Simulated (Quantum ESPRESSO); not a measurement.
# SrCl2 (Fm-3m): phonons by level of theory, part 4 of 5

Wanted: the same phonon run on SrCl2 (Fm-3m) at several levels.

Quantum ESPRESSO 7.5; DFT LDA, scalar-relativistic, plane waves, PseudoDojo norm-conserving pseudopotentials.

So far, mean static dielectric tensor (ions relaxed, fixed cell): step 6 (modes with the sum rule) 7.23; step 11 (PBE PseudoDojo norm-conserving, cell volume +11.0 %) 8.55.

### Step 13. A frozen mode, PBE, PseudoDojo NC

Level of this step: DFT PBE, scalar-relativistic, plane waves, PseudoDojo norm-conserving pseudopotentials (Quantum ESPRESSO).

The atoms are moved along one mode, by 0.015 Å at most in any Cartesian component, and the restoring forces give its frequency without the response code: a check of the response kernel of this functional.

frozen.in

```
 &control
    calculation='scf',
    prefix='x',
    outdir='./tmp',
    pseudo_dir='./pseudo',
    tprnfor=.true.,
 /
 &system
    ibrav=0,
    nat=3,
    ntyp=2,
    ecutwfc=68.0,
    occupations='fixed',
    nbnd=14,
 /
 &electrons
    conv_thr=1.0d-11,
    mixing_beta=0.7,
    electron_maxstep=100,
 /
ATOMIC_SPECIES
 Sr     87.6200  Sr.upf
 Cl     35.4500  Cl.upf
CELL_PARAMETERS angstrom
     0.000000000    3.519811289    3.519811289
     3.519811289    0.000000000    3.519811289
     3.519811289    3.519811289    0.000000000
ATOMIC_POSITIONS crystal
 Sr     0.000038386   0.000156054   0.003292207
 Cl     0.249952624   0.249807112   0.245931296
 Cl     0.749952624   0.749807112   0.745931296
K_POINTS automatic
 6 6 6 0 0 0
```

Started as:

```sh
$ OMP_NUM_THREADS=1 mpirun -n 4 pw.x -nk 4 -in frozen.in > frozen.out
```

The program printed:

```text
[banners, grids, parts of the stress and lines that vanish by symmetry left out]
[banner, memory and clock lines left out]
Program PWSCF v.7.5

[...]
kinetic-energy cutoff     =      68.0000  Ry
     charge density cutoff     =     272.0000  Ry
     scf convergence threshold =      1.0E-11
[...]
Exchange-correlation= PBE
                           (   1   4   3   4   0   0   0)
[...]
number of k points=   112
[...]
c_bands:  1 eigenvalues not converged
     c_bands:  1 eigenvalues not converged
     c_bands:  1 eigenvalues not converged
     c_bands:  1 eigenvalues not converged
     c_bands:  2 eigenvalues not converged
     c_bands:  1 eigenvalues not converged
     c_bands:  1 eigenvalues not converged
[...]
End of self-consistent calculation
[...]
highest occupied, lowest unoccupied level (ev):     2.8930    8.1298
!    total energy              =    -134.61428807 Ry
[...]
convergence has been achieved in   9 iterations
[...]
atom    1 type  1   force =    -0.00241718   -0.00233500   -0.00013664
     atom    2 type  2   force =     0.00121555    0.00117470    0.00019226
     atom    3 type  2   force =     0.00120163    0.00116030   -0.00005561
     Total force =     0.004123     Total SCF correction =     0.000003

     XML data file, charge density, pseudopotentials, collected wavefunctions
```

The job ended after 98 s (4 MPI ranks of Intel Xeon at 2.50GHz (Skylake/Cascade Lake), shared host).

Numbers from this step:

- frequency from the forces: 126.1 cm⁻¹
- frequency from linear response: 125.9 cm⁻¹

The forces give 126.1 cm⁻¹ against 125.9 cm⁻¹ from linear response after the sum rule.

### Step 14. Modes along a direction of q (0 0 1)

dynmat.in

```
 &input
    fildyn='g.dyn',
    asr='simple',
    fileig='dynmat.eig',
    q(1)=0.0,
    q(2)=0.0,
    q(3)=1.0,
 /
```

Started as:

```sh
$ dynmat.x -in dynmat.in > dynmat.out
```

The program printed:

```text
[banners, grids, parts of the stress and lines that vanish by symmetry left out]
[banner, memory and clock lines left out]
Program DYNMAT v.7.5

     Reading Dynamical Matrix from file g.dyn
     ...Force constants read
     ...epsilon and Z* read

     Polarizability (A^3 units)
     multiply by 0.614717 for Clausius-Mossotti correction
        13.049793   -0.000000    0.000000
        -0.000000   13.049793    0.000000
         0.000000    0.000000   13.049793

     IR activities are in (D/A)^2/amu units

# mode   [cm-1]    [THz]      IR
    1     -0.00   -0.0000    0.0000
    2     -0.00   -0.0000    0.0000
[...]
8    171.04    5.1277    0.0000
    9    216.85    6.5010    3.6722

[end of the log left out, with the tail of the file of modes that dynmat.x writes under the same name]
```

Elapsed: 0.71 s, on 1 thread.

Numbers from this step:

| Item | Value |
| --- | --- |
| highest mode moved by the LO-TO term | 216.8 cm⁻¹ |

Zone-centre frequencies as printed; negative means imaginary. Modes:

```
mode  frequency (cm⁻¹)
   1                 0
   2                 0
   3                 0
   4             125.9
   5             125.9
   6               171
   7               171
   8               171
   9             216.8
```

The field moves one mode, from 126 to 217 cm⁻¹; the others stay.

### Step 15. Relaxation, PBEsol, PseudoDojo NC

The potential files change with the level, under the same file names as before.

This step: DFT PBEsol, scalar-relativistic, plane waves, PseudoDojo norm-conserving pseudopotentials (Quantum ESPRESSO 7.5).

relax.in

```
 &control
    calculation='vc-relax',
    prefix='x',
    outdir='./tmp',
    pseudo_dir='./pseudo',
    tprnfor=.true.,
    tstress=.true.,
    forc_conv_thr=2.0d-05,
    etot_conv_thr=1.0d-07,
    nstep=40,
 /
 &system
    ibrav=0,
    nat=3,
    ntyp=2,
    ecutwfc=82,
    occupations='fixed',
    nbnd=14,
 /
 &electrons
    conv_thr=1.0d-11,
    mixing_beta=0.7,
    electron_maxstep=100,
 /
 &ions
 /
 &cell
    press_conv_thr=0.2,
 /
ATOMIC_SPECIES
 Sr     87.6200  Sr.upf
 Cl     35.4500  Cl.upf
CELL_PARAMETERS angstrom
     0.000000000    3.399443862    3.399443862
     3.399443862    0.000000000    3.399443862
     3.399443862    3.399443862    0.000000000
ATOMIC_POSITIONS crystal
 Sr     0.000000000   0.000000000   0.000000000
 Cl     0.250000000   0.250000000   0.250000000
 Cl     0.750000000   0.750000000   0.750000000
K_POINTS automatic
 6 6 6 0 0 0
```

Started as:

```sh
$ OMP_NUM_THREADS=1 mpirun -n 4 pw.x -nk 4 -in relax.in > relax.out
```

The program printed:

```text
[banners, grids, parts of the stress and lines that vanish by symmetry left out]
[banner, memory and clock lines left out]
Program PWSCF v.7.5

[...]
kinetic-energy cutoff     =      82.0000  Ry
     charge density cutoff     =     328.0000  Ry
     scf convergence threshold =      1.0E-11
[...]
energy convergence thresh.=      1.0E-07
     force convergence thresh. =      2.0E-05
     press convergence thresh. =      2.0E-01
     Exchange-correlation= PBESOL
                           (   1   4  10   8   0   0   0)
[...]
48 Sym. Ops., with inversion, found
[...]
number of k points=    16
[...]
End of self-consistent calculation
[...]
highest occupied, lowest unoccupied level (ev):     3.8436    9.1448
!    total energy              =    -134.38652022 Ry
[...]
convergence has been achieved in  10 iterations
[...]
press convergence thresh. =      2.0E-01
     Exchange-correlation= PBESOL
                           (   1   4  10   8   0   0   0)
[...]
48 Sym. Ops., with inversion, found
[...]
number of k points=    16
[...]
c_bands:  2 eigenvalues not converged
     c_bands:  2 eigenvalues not converged
[...]
End of self-consistent calculation
[...]
highest occupied, lowest unoccupied level (ev):     3.3655    8.6211
!    total energy              =    -134.38818832 Ry
[...]
convergence has been achieved in  11 iterations
[...]
atom    1 type  1   force =     0.00000000    0.00000000    0.00000000
     atom    2 type  2   force =    -0.00000000    0.00000000    0.00000000
     atom    3 type  2   force =     0.00000000   -0.00000000   -0.00000000
     Total force =     0.000000     Total SCF correction =     0.000000
[...]
total   stress  (Ry/bohr**3)                   (kbar)     P=        0.00
[...]
XML data file, charge density, pseudopotentials, collected wavefunctions
```

It took 2 min on 4 MPI ranks; 8.2 min of CPU time.

The steps of the relaxation:

```
step  energy less that of the first step (eV)  largest force (eV/Å)  pressure (GPa)  volume (Å³)
   1                                   0.0000                0.0000            2.00        78.57
   2                                  -0.0088                0.0000            1.53        79.37
   3                                  -0.0160                0.0000            1.04        80.26
   4                                  -0.0218                0.0000            0.35        81.61
   5                                  -0.0226                0.0000            0.02        82.32
   6                                  -0.0226                0.0000            0.00        82.36
   7                                  -0.0226                0.0000            0.00        82.36
   8                                  -0.0227                0.0000            0.00        82.36
```

| conventional cell, symmetrised | before | after | change |
| --- | --- | --- | --- |
| a (Å) | 6.799 | 6.906 | +1.6 % |
| b (Å) | 6.799 | 6.906 | +1.6 % |
| c (Å) | 6.799 | 6.906 | +1.6 % |
| volume (Å³/atom) | 26.19 | 27.45 | +4.8 % |

The relaxed structure:

```
Sr Cl
1.0
     0.00000    3.45323    3.45323
     3.45323    0.00000    3.45323
     3.45323    3.45323    0.00000
Sr Cl
1 2
Direct
  0.00000 0.00000 0.00000
  0.25000 0.25000 0.25000
  0.75000 0.75000 0.75000
```

Numbers from this step:

* volume per atom: 27.45 Å³
* pressure: 0 GPa
* gap on the k-mesh: 5.256 eV

The volume changes by +4.8 % from the cell with which this run began.

### Step 16. Ground state, PBEsol, PseudoDojo NC

scf.in

```
 &control
    calculation='scf',
    prefix='x',
    outdir='./tmp',
    pseudo_dir='./pseudo',
    tprnfor=.true.,
    tstress=.true.,
 /
 &system
    ibrav=0,
    nat=3,
    ntyp=2,
    ecutwfc=68.0,
    occupations='fixed',
    nbnd=14,
 /
 &electrons
    conv_thr=1.0d-12,
    mixing_beta=0.7,
    electron_maxstep=100,
 /
ATOMIC_SPECIES
 Sr     87.6200  Sr.upf
 Cl     35.4500  Cl.upf
CELL_PARAMETERS angstrom
     0.000000000    3.453226912    3.453226912
     3.453226912    0.000000000    3.453226912
     3.453226912    3.453226912    0.000000000
ATOMIC_POSITIONS crystal
 Sr     0.000000000   0.000000000   0.000000000
 Cl     0.250000000   0.250000000   0.250000000
 Cl     0.750000000   0.750000000   0.750000000
K_POINTS automatic
 6 6 6 0 0 0
```

Started as:

```sh
$ OMP_NUM_THREADS=1 mpirun -n 4 pw.x -nk 4 -in scf.in > scf.out
```

The program printed:

```text
[banners, grids, parts of the stress and lines that vanish by symmetry left out]
[banner, memory and clock lines left out]
Program PWSCF v.7.5

[...]
kinetic-energy cutoff     =      68.0000  Ry
     charge density cutoff     =     272.0000  Ry
     scf convergence threshold =      1.0E-12
[...]
Exchange-correlation= PBESOL
                           (   1   4  10   8   0   0   0)
[...]
48 Sym. Ops., with inversion, found
[...]
number of k points=    16
[...]
c_bands:  1 eigenvalues not converged
[...]
End of self-consistent calculation
[...]
highest occupied, lowest unoccupied level (ev):     3.3655    8.6211
!    total energy              =    -134.38816358 Ry
[...]
convergence has been achieved in  11 iterations
[...]
atom    1 type  1   force =     0.00000000    0.00000000    0.00000000
     atom    2 type  2   force =     0.00000000   -0.00000000    0.00000000
     atom    3 type  2   force =    -0.00000000    0.00000000   -0.00000000
     Total force =     0.000000     Total SCF correction =     0.000000
[...]
total   stress  (Ry/bohr**3)                   (kbar)     P=       -0.02
[...]
XML data file, charge density, pseudopotentials, collected wavefunctions
```

Wall time 22 s (4 MPI ranks).

This step gave:

```
pressure : -0.002 GPa
```

### Step 17. Zone-centre response, PBEsol, PseudoDojo NC

It starts from a fresh copy of the ground state of step 16.

ph.in

```
phonons
 &inputph
    prefix='x',
    outdir='./tmp',
    fildyn='g.dyn',
    tr2_ph=1.0d-18,
    epsil=.true.,
 /
0.000000000000 0.000000000000 0.000000000000
```

Started as:

```sh
$ OMP_NUM_THREADS=1 mpirun -n 4 ph.x -nk 4 -in ph.in > ph.out
```

The program printed:

```text
[banners, grids, parts of the stress and lines that vanish by symmetry left out]
[banner, memory and clock lines left out]
Program PHONON v.7.5

[...]
Exchange-correlation= PBESOL
                           (   1   4  10   8   0   0   0)
[...]
kinetic-energy cut-off    =      68.0000  Ry
     charge density cut-off    =     272.0000  Ry
     convergence threshold     =      1.0E-18
[...]
Exchange-correlation= PBESOL
                           (   1   4  10   8   0   0   0)
[...]
q = (   0.0000000   0.0000000   0.0000000 )
     49 Sym.Ops. (with q -> -q+G )
     G cutoff =  586.7960  (  42087 G-vectors)     FFT grid: ( 50, 50, 50)
     number of k points=    16
[...]
Mode symmetry, O_h (m-3m)  point group:
[...]
Dielectric constant
[...]
End of electric fields calculation
          Dielectric constant in cartesian axis
          (       3.018526793       0.000000000       0.000000000 )
[...]
Effective charges Sum: Mean:       -0.00167
[...]
Effective charges (d Force / dE) in cartesian axis with asr applied:
           atom    1  Sr    Mean Z*:        2.49448
[...]
atom    2  Cl    Mean Z*:       -1.24724
[...]
atom    3  Cl    Mean Z*:       -1.24724
[...]
q = (    0.000000000   0.000000000   0.000000000 )
[...]
freq (    1) =      -0.150600 [THz] =      -5.023478 [cm-1]
     freq (    2) =      -0.150600 [THz] =      -5.023478 [cm-1]
     freq (    3) =      -0.150600 [THz] =      -5.023478 [cm-1]
     freq (    4) =       4.220398 [THz] =     140.777310 [cm-1]
     freq (    5) =       4.220398 [THz] =     140.777310 [cm-1]
     freq (    6) =       4.220398 [THz] =     140.777310 [cm-1]
     freq (    7) =       5.403505 [THz] =     180.241515 [cm-1]
     freq (    8) =       5.403505 [THz] =     180.241515 [cm-1]
     freq (    9) =       5.403505 [THz] =     180.241515 [cm-1]
[...]
Mode symmetry, O_h (m-3m)  point group:
     freq (   1-   3) =         -5.0  [cm-1]   --> T_1u G_15  G_4- I
     freq (   4-   6) =        140.8  [cm-1]   --> T_1u G_15  G_4- I
     freq (   7-   9) =        180.2  [cm-1]   --> T_2g G_25' G_5+ R
```

Wall time 6.8 min (4 MPI ranks).

This step gave:

```yaml
miss_of_the_charge_sum_rule: 0.001680 e
largest_acoustic_frequency_at_the_zone_centre_before_the_sum_rule: -5.02 cm⁻¹
highest_optical_zone_centre_mode_no_lo_to_term: 180.2 cm⁻¹
lowest_optical_zone_centre_mode: 140.8 cm⁻¹
mean_high_frequency_dielectric_constant: 3.018
largest_born_charge_in_size_third_of_the_trace: 2.494 e
```

Born charge (rows field, columns displacement), before the sum rule (e), principal values of the symmetric part by kind of site:

```
atom  atoms with these values    low  middle   high   mean
 Sr1                        1   2.49    2.49   2.49   2.49
 Cl2                        2  -1.25   -1.25  -1.25  -1.25
```

In full for Cl2:

```
-1.25  0.00  0.00
 0.00 -1.25  0.00
 0.00  0.00 -1.25
```

The acoustic modes at Γ come out as far as 5.0 cm⁻¹ from zero, where they should vanish, a small numerical error; the Born charges miss their sum rule by 0.0017 e, which is good.

### Step 18. Modes with the sum rule, PBEsol, PseudoDojo NC

dynmat.in

```
 &input
    fildyn='g.dyn',
    asr='simple',
    fileig='dynmat.eig',
    lperm=.true.,
 /
```

Started as:

```sh
$ dynmat.x -in dynmat.in > dynmat.out
```

The program printed:

```text
[banners, grids, parts of the stress and lines that vanish by symmetry left out]
[banner, memory and clock lines left out]
Program DYNMAT v.7.5

     Reading Dynamical Matrix from file g.dyn
     ...Force constants read
     ...epsilon and Z* read
     A direction for q was not specified:TO-LO splitting will be absent

     Polarizability (A^3 units)
     multiply by 0.597785 for Clausius-Mossotti correction
        13.229091    0.000000    0.000000
         0.000000   13.229091    0.000000
[...]
IR activities are in (D/A)^2/amu units

# mode   [cm-1]    [THz]      IR
    1     -0.00   -0.0000    0.0000
    2     -0.00   -0.0000    0.0000
[...]
8    180.26    5.4042    0.0000
    9    180.26    5.4042    0.0000

Electronic dielectric permittivity tensor (relative, adimensional)
[...]
... with zone-center polar mode contributions
[...]
-0.000000    7.800042    0.000000
        -0.000000    0.000000    7.800042

[end of the log left out, with the tail of the file of modes that dynmat.x writes under the same name]
```

Run time: 0.69 s. Hardware: 1 thread.

Numbers from this step:

* highest optical zone-centre mode (no LO-TO term): 180.3 cm⁻¹
* lowest optical zone-centre mode: 140.9 cm⁻¹
* mean static dielectric constant: 7.8

Unit eigenvectors of the mass-weighted matrix after the sum rule; no LO-TO term. Modes at Γ, with each element's share of the kinetic energy:

```
mode  frequency (cm⁻¹)  symmetry  Sr %  Cl %
   1               0.0  acoustic    55    45
   2               0.0  acoustic    55    45
   3               0.0  acoustic    55    45
   4             140.9       T1u    45    55
   5             140.9       T1u    45    55
   6             140.9       T1u    45    55
   7             180.3       T2g     0   100
   8             180.3       T2g     0   100
   9             180.3       T2g     0   100
```

With PBEsol and PseudoDojo NC the highest optical mode lies at 180 cm⁻¹, -5.9 % from the first level, in a cell 4.8 % larger.

(Part 4 of 5 ends here.)

[Host names and launcher messages were left out of these logs when they were recorded.]

[Logs are printed without paths, hosts, clocks, repeated set-up lines and the standing remarks that a program may print on its own settings, such as how far it seeks lower states.]

[Hosts, paths, dates, database ids (printed as entryN), source tags and the programs' standing remarks are cut or masked in the printed files.]
